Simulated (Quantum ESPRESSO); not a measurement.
# SiC (Moissanite): modes at Γ and the response to a field

Aim: the zone-centre modes of SiC (Moissanite).

Calculated with Quantum ESPRESSO 7.5; DFT LDA, scalar-relativistic, plane waves, PseudoDojo norm-conserving pseudopotentials.

## 1. Set-up

The structure is hexagonal, space group P6_3mc (No. 186). Conventional cell: a = 3.076 Å, b = 3.076 Å, c = 5.048 Å, α = 90.00°, β = 90.00°, γ = 120.00°. Nearest to Si lie 4 C at 1.87 to 1.94 Å. C has 4 Si at 1.87 to 1.94 Å nearest. Farther neighbours are not listed.

Structure file:

```
CELL_PARAMETERS angstrom
3.07600 0.00000 0.00000
-1.53800 2.66389 0.00000
0.00000 0.00000 5.04800
ATOMIC_POSITIONS crystal
Si 0.33333 0.66667 0.00000
Si 0.66667 0.33333 0.50000
C 0.33333 0.66667 0.38500
C 0.66667 0.33333 0.88500
```

## 2. A first look

A cheap run with smearing and empty bands tells whether the crystal has a gap, which decides between fixed occupations and smearing later on.

File probe.in:

```
&CONTROL
  calculation = 'scf'
  prefix      = 'x'
  outdir      = './tmp'
  pseudo_dir  = './pseudo'
  tprnfor     = .true.
  tstress     = .true.
  verbosity   = 'high'
/
&SYSTEM
  ibrav       = 4
  celldm(1)   = 5.81279756
  celldm(3)   = 1.64109233
  nat         = 4
  ntyp        = 2
  ecutwfc     = 90.0
  occupations = 'smearing'
  smearing    = 'gaussian'
  degauss     = 0.01
/
&ELECTRONS
  conv_thr         = 1.0d-07
  mixing_beta      = 0.7
  electron_maxstep = 100
/
ATOMIC_SPECIES
 Si     28.0850  Si.upf
 C      12.0110  C.upf
ATOMIC_POSITIONS crystal
 Si     0.333333330   0.666666670   0.000000000
 Si     0.666666670   0.333333330   0.500000000
 C      0.333333330   0.666666670   0.385000000
 C      0.666666670   0.333333330   0.885000000
K_POINTS automatic
 6 6 4 0 0 0
```

Started as:

```bash
$ OMP_NUM_THREADS=1 mpirun -n 4 pw.x -nk 4 -in probe.in > probe.out
```

The log of the run:

```text
[banners, grids, parts of the stress and lines that vanish by symmetry left out]
Program PWSCF v.7.5
     bravais-lattice index     =            4
     lattice parameter (alat)  =       5.8128  a.u.
[...]
kinetic-energy cutoff     =      90.0000  Ry
     charge density cutoff     =     360.0000  Ry
     scf convergence threshold =      1.0E-07
[...]
Exchange-correlation= SLA  PW   NOGX NOGC
                           (   1   4   0   0   0   0   0)
[...]
12 Sym. Ops. (no inversion) found ( 6 have fractional translation)
[...]
(     0          1          0      )
                  (     0          0          1      )
[...]
(  0.0000000  1.0000000  0.0000000 )
                  (  0.0000000  0.0000000  1.0000000 )
[...]
(     0         -1          0      )       (  0.0000000 )
[...]
(     0          0          1      )
[...]
( -0.8660254 -0.5000000  0.0000000 )
                  (  0.0000000  0.0000000  1.0000000 )
[...]
number of k points=    21  Gaussian smearing, width (Ry)=  0.0100
[...]
End of self-consistent calculation
[...]
the Fermi energy is    11.0566 ev
!    total energy              =     -41.26270552 Ry
[...]
convergence has been achieved in   7 iterations
[...]
atom    1 type  1   force =    -0.00000000   -0.00000000    0.02810537
     atom    2 type  1   force =     0.00000000   -0.00000000    0.02810537
     atom    3 type  2   force =     0.00000000   -0.00000000   -0.02810537
     atom    4 type  2   force =    -0.00000000    0.00000000   -0.02810537
[...]
Total force =     0.056211     Total SCF correction =     0.000014
[...]
total   stress  (Ry/bohr**3)                   (kbar)     P=      -44.74
[...]
XML data file, charge density, pseudopotentials, collected wavefunctions

   JOB DONE.
```

It took 4.9 s on 4 MPI ranks of Arm Neoverse V1, shared host; 19 s of CPU time.

Numbers from this step:

- volume per atom: 10.34 Å³
- pressure: -4.474 GPa
- gap on the k-mesh: 2.223 eV

A gap of 2.2 eV opens on this mesh, so the crystal is taken as an insulator; the start stands at -4.5 GPa.

## 3. Relaxing the cell and atoms

The relaxation runs at a cutoff a fifth above that of the response, since stress converges more slowly with the basis than frequencies do. Forces and stress are brought to rest with tight thresholds.

File relax.in:

```
&CONTROL
  calculation   = 'vc-relax'
  prefix        = 'x'
  outdir        = './tmp'
  pseudo_dir    = './pseudo'
  tprnfor       = .true.
  tstress       = .true.
  forc_conv_thr = 2.0d-05
  etot_conv_thr = 1.0d-07
  nstep         = 40
/
&SYSTEM
  ibrav       = 4
  celldm(1)   = 5.81279756
  celldm(3)   = 1.64109233
  nat         = 4
  ntyp        = 2
  ecutwfc     = 108
  occupations = 'fixed'
  nbnd        = 10
/
&ELECTRONS
  conv_thr         = 1.0d-11
  mixing_beta      = 0.7
  electron_maxstep = 100
/
&IONS
/
&CELL
  press_conv_thr = 0.2
/
ATOMIC_SPECIES
 Si     28.0850  Si.upf
 C      12.0110  C.upf
ATOMIC_POSITIONS crystal
 Si     0.333333330   0.666666670   0.000000000
 Si     0.666666670   0.333333330   0.500000000
 C      0.333333330   0.666666670   0.385000000
 C      0.666666670   0.333333330   0.885000000
K_POINTS automatic
 9 9 6 0 0 0
```

Started as:

```bash
$ OMP_NUM_THREADS=1 mpirun -n 4 pw.x -nk 4 -in relax.in > relax.out
```

The log of the run:

```text
[banners, grids, parts of the stress and lines that vanish by symmetry left out]
[banner, memory and clock lines left out]
Program PWSCF v.7.5

[...]
kinetic-energy cutoff     =     108.0000  Ry
     charge density cutoff     =     432.0000  Ry
     scf convergence threshold =      1.0E-11
[...]
energy convergence thresh.=      1.0E-07
     force convergence thresh. =      2.0E-05
     press convergence thresh. =      2.0E-01
     Exchange-correlation= SLA  PW   NOGX NOGC
                           (   1   4   0   0   0   0   0)
[...]
12 Sym. Ops. (no inversion) found ( 6 have fractional translation)
[...]
number of k points=    48
[...]
End of self-consistent calculation
[...]
highest occupied, lowest unoccupied level (ev):     9.5508   11.7761
!    total energy              =     -41.26343363 Ry
[...]
convergence has been achieved in  12 iterations
[...]
atom    1 type  1   force =     0.00000000    0.00000000    0.02839438
     atom    2 type  1   force =     0.00000000    0.00000000    0.02839438
     atom    3 type  2   force =    -0.00000000   -0.00000000   -0.02839438
     atom    4 type  2   force =     0.00000000    0.00000000   -0.02839438
     Total force =     0.056789     Total SCF correction =     0.000000
[...]
total   stress  (Ry/bohr**3)                   (kbar)     P=      -44.47
[...]
number of bfgs steps    =   0
[...]
CELL_PARAMETERS (alat=  5.81279756)
[...]
ATOMIC_POSITIONS (crystal)
Si               0.3333333300        0.6666666700        0.0029765573
Si               0.6666666700        0.3333333300        0.5029765573
C                0.3333333300        0.6666666700        0.3820234427
C                0.6666666700        0.3333333300        0.8820234427
[...]
New effective cutoffs (rho, wfc):  441.64  110.64
[...]
c_bands:  1 eigenvalues not converged
[...]
End of self-consistent calculation
[...]
highest occupied, lowest unoccupied level (ev):     9.7011   11.9192
!    total energy              =     -41.26660483 Ry
[...]
convergence has been achieved in   8 iterations
[...]
atom    1 type  1   force =    -0.00000000   -0.00000000    0.00855167
     atom    2 type  1   force =     0.00000000    0.00000000    0.00855167
     atom    3 type  2   force =    -0.00000000   -0.00000000   -0.00855167
     atom    4 type  2   force =     0.00000000    0.00000000   -0.00855167
     Total force =     0.017103     Total SCF correction =     0.000001
[...]
total   stress  (Ry/bohr**3)                   (kbar)     P=        2.85
[...]
number of bfgs steps    =   1
[...]
CELL_PARAMETERS (alat=  5.81279756)
[...]
ATOMIC_POSITIONS (crystal)
[...]
New effective cutoffs (rho, wfc):  440.01  110.13
[...]
End of self-consistent calculation
[...]
highest occupied, lowest unoccupied level (ev):     9.6786   11.8577
!    total energy              =     -41.26691891 Ry
[...]
convergence has been achieved in   6 iterations
[...]
atom    1 type  1   force =     0.00000000    0.00000000    0.00143920
     atom    2 type  1   force =     0.00000000    0.00000000    0.00143920
     atom    3 type  2   force =    -0.00000000   -0.00000000   -0.00143920
     atom    4 type  2   force =     0.00000000   -0.00000000   -0.00143920
     Total force =     0.002878     Total SCF correction =     0.000003
[...]
total   stress  (Ry/bohr**3)                   (kbar)     P=        2.90
[...]
number of bfgs steps    =   2
[...]
CELL_PARAMETERS (alat=  5.81279756)
[...]
ATOMIC_POSITIONS (crystal)
[...]
New effective cutoffs (rho, wfc):  438.28  109.58
[...]
End of self-consistent calculation
[...]
highest occupied, lowest unoccupied level (ev):     9.6793   11.8176
!    total energy              =     -41.26696742 Ry
[...]
convergence has been achieved in   6 iterations
[...]
atom    1 type  1   force =    -0.00000000    0.00000000   -0.00004499
     atom    2 type  1   force =     0.00000000   -0.00000000   -0.00004499
     atom    3 type  2   force =     0.00000000    0.00000000    0.00004499
     atom    4 type  2   force =     0.00000000   -0.00000000    0.00004499
     Total force =     0.000090     Total SCF correction =     0.000000
[...]
total   stress  (Ry/bohr**3)                   (kbar)     P=        0.35
[...]
number of bfgs steps    =   3
[...]
CELL_PARAMETERS (alat=  5.81279756)
[...]
ATOMIC_POSITIONS (crystal)
[...]
New effective cutoffs (rho, wfc):  438.20  109.56
[...]
End of self-consistent calculation
[...]
highest occupied, lowest unoccupied level (ev):     9.6767   11.8165
!    total energy              =     -41.26696750 Ry
[...]
convergence has been achieved in   7 iterations
[...]
atom    1 type  1   force =    -0.00000000   -0.00000000   -0.00000820
     atom    2 type  1   force =    -0.00000000    0.00000000   -0.00000820
     atom    3 type  2   force =    -0.00000000    0.00000000    0.00000820
     atom    4 type  2   force =     0.00000000    0.00000000    0.00000820
     Total force =     0.000016     Total SCF correction =     0.000000
[...]
total   stress  (Ry/bohr**3)                   (kbar)     P=       -0.04
[...]
bfgs converged in   5 scf cycles and   4 bfgs steps
[...]
End of BFGS Geometry Optimization
     Final enthalpy           =     -41.2669675010 Ry
     File ./tmp/x.bfgs deleted, as requested
[...]
CELL_PARAMETERS (alat=  5.81279756)
[...]
ATOMIC_POSITIONS (crystal)
[...]
C                0.3333333300        0.6666666700        0.3804033588
C                0.6666666700        0.3333333300        0.8804033588
[...]
Final scf calculation at the relaxed structure.
[...]
kinetic-energy cutoff     =     108.0000  Ry
     charge density cutoff     =     432.0000  Ry
     scf convergence threshold =      2.2E-13
[...]
press convergence thresh. =      2.0E-01
     Exchange-correlation= SLA  PW   NOGX NOGC
                           (   1   4   0   0   0   0   0)
[...]
12 Sym. Ops. (no inversion) found ( 6 have fractional translation)
[...]
number of k points=    48
[...]
c_bands:  1 eigenvalues not converged
     c_bands:  2 eigenvalues not converged
     c_bands:  1 eigenvalues not converged
     c_bands:  1 eigenvalues not converged
     c_bands:  1 eigenvalues not converged
[...]
End of self-consistent calculation
[...]
highest occupied, lowest unoccupied level (ev):     9.6767   11.8165
!    total energy              =     -41.26696358 Ry
[...]
convergence has been achieved in  14 iterations
[...]
atom    1 type  1   force =    -0.00000000   -0.00000000   -0.00000822
     atom    2 type  1   force =    -0.00000000   -0.00000000   -0.00000822
     atom    3 type  2   force =     0.00000000    0.00000000    0.00000822
     atom    4 type  2   force =     0.00000000    0.00000000    0.00000822
     Total force =     0.000016     Total SCF correction =     0.000000
[...]
total   stress  (Ry/bohr**3)                   (kbar)     P=       -0.03
[...]
XML data file, charge density, pseudopotentials, collected wavefunctions
```

Wall time 65 s (4 MPI ranks).

Relaxation path:

| step | energy less that of the first step (eV) | largest force (eV/Å) | pressure (GPa) | volume (Å³) |
| --- | --- | --- | --- | --- |
| 1 | 0.0000 | 0.7300 | -4.45 | 41.36 |
| 2 | -0.0431 | 0.2199 | 0.29 | 40.43 |
| 3 | -0.0474 | 0.0370 | 0.29 | 40.43 |
| 4 | -0.0481 | 0.0012 | 0.03 | 40.48 |
| 5 | -0.0481 | 0.0002 | 0.00 | 40.49 |
| 6 | -0.0480 | 0.0002 | 0.00 | 40.49 |

| conventional cell, symmetrised | before | after | change |
| --- | --- | --- | --- |
| a (Å) | 3.076 | 3.054 | -0.7 % |
| b (Å) | 3.076 | 3.054 | -0.7 % |
| c (Å) | 5.048 | 5.012 | -0.7 % |
| volume (Å³/atom) | 10.34 | 10.12 | -2.1 % |

The atoms that moved most (Å, as changes of fractional coordinates times the final cell):

| atom | dx | dy | dz | length |
| --- | --- | --- | --- | --- |
| C4 | 0.000 | 0.000 | -0.023 | 0.023 |
| Si1 | 0.000 | 0.000 | 0.023 | 0.023 |
| Si2 | 0.000 | 0.000 | 0.023 | 0.023 |
| C3 | 0.000 | 0.000 | -0.023 | 0.023 |

Final coordinates:

```
CELL_PARAMETERS angstrom
3.05401 0.00000 0.00000
-1.52701 2.64485 0.00000
0.00000 0.00000 5.01218
ATOMIC_POSITIONS crystal
Si 0.33333 0.66667 0.00460
Si 0.66667 0.33333 0.50460
C 0.33333 0.66667 0.38040
C 0.66667 0.33333 0.88040
```

The last row of the table of steps is pw.x's closing run on a basis chosen anew for the final cell, so its energy can jump.

Numbers from this step:

* volume per atom: 10.12 Å³
* pressure: -0.003333 GPa
* gap on the k-mesh: 2.140 eV

The volume changes by -2.1 % from the cell with which this run began.

## 4. Self-consistent run for the response

Perturbation theory inherits every error of the wavefunctions, so the threshold is set near the limit of the arithmetic. With a gap, occupations are fixed, which also allows the response to an electric field.

File scf.in:

```
&CONTROL
  calculation = 'scf'
  prefix      = 'x'
  outdir      = './tmp'
  pseudo_dir  = './pseudo'
  tprnfor     = .true.
  tstress     = .true.
/
&SYSTEM
  ibrav       = 4
  celldm(1)   = 5.77124749
  celldm(3)   = 1.64117852
  nat         = 4
  ntyp        = 2
  ecutwfc     = 90.0
  occupations = 'fixed'
  nbnd        = 10
/
&ELECTRONS
  conv_thr         = 1.0d-12
  mixing_beta      = 0.7
  electron_maxstep = 100
/
ATOMIC_SPECIES
 Si     28.0850  Si.upf
 C      12.0110  C.upf
ATOMIC_POSITIONS crystal
 Si     0.333333333   0.666666667   0.004596641
 Si     0.666666667   0.333333333   0.504596641
 C      0.333333333   0.666666667   0.380403359
 C      0.666666667   0.333333333   0.880403359
K_POINTS automatic
 9 9 6 0 0 0
```

Started as:

```bash
$ OMP_NUM_THREADS=1 mpirun -n 4 pw.x -nk 4 -in scf.in > scf.out
```

The log of the run:

```text
[banners, grids, parts of the stress and lines that vanish by symmetry left out]
[banner, memory and clock lines left out]
Program PWSCF v.7.5

[...]
kinetic-energy cutoff     =      90.0000  Ry
     charge density cutoff     =     360.0000  Ry
     scf convergence threshold =      1.0E-12
[...]
Exchange-correlation= SLA  PW   NOGX NOGC
                           (   1   4   0   0   0   0   0)
[...]
12 Sym. Ops. (no inversion) found ( 6 have fractional translation)
[...]
number of k points=    48
[...]
End of self-consistent calculation
[...]
highest occupied, lowest unoccupied level (ev):     9.6767   11.8165
!    total energy              =     -41.26694369 Ry
[...]
convergence has been achieved in  16 iterations
[...]
atom    1 type  1   force =    -0.00000000    0.00000000   -0.00000844
     atom    2 type  1   force =     0.00000000    0.00000000   -0.00000844
     atom    3 type  2   force =     0.00000000    0.00000000    0.00000844
     atom    4 type  2   force =     0.00000000   -0.00000000    0.00000844
     Total force =     0.000017     Total SCF correction =     0.000000
[...]
total   stress  (Ry/bohr**3)                   (kbar)     P=        0.00
[...]
XML data file, charge density, pseudopotentials, collected wavefunctions
```

Wall time 14 s (4 MPI ranks).

This step gave:

| Property | Result |
| --- | --- |
| pressure | 6.67e-4 GPa |

The cell stands at 6.7e-4 GPa, close enough for phonons.

[end of part 1 of 3]

[Host names and launcher messages were left out of these logs when they were recorded.]

[Logs are printed without paths, hosts, clocks, repeated set-up lines and the standing remarks that a program may print on its own settings, such as how far it seeks lower states.]

[Hosts, paths, dates, database ids (printed as entryN), source tags and the programs' standing remarks are cut or masked in the printed files.]
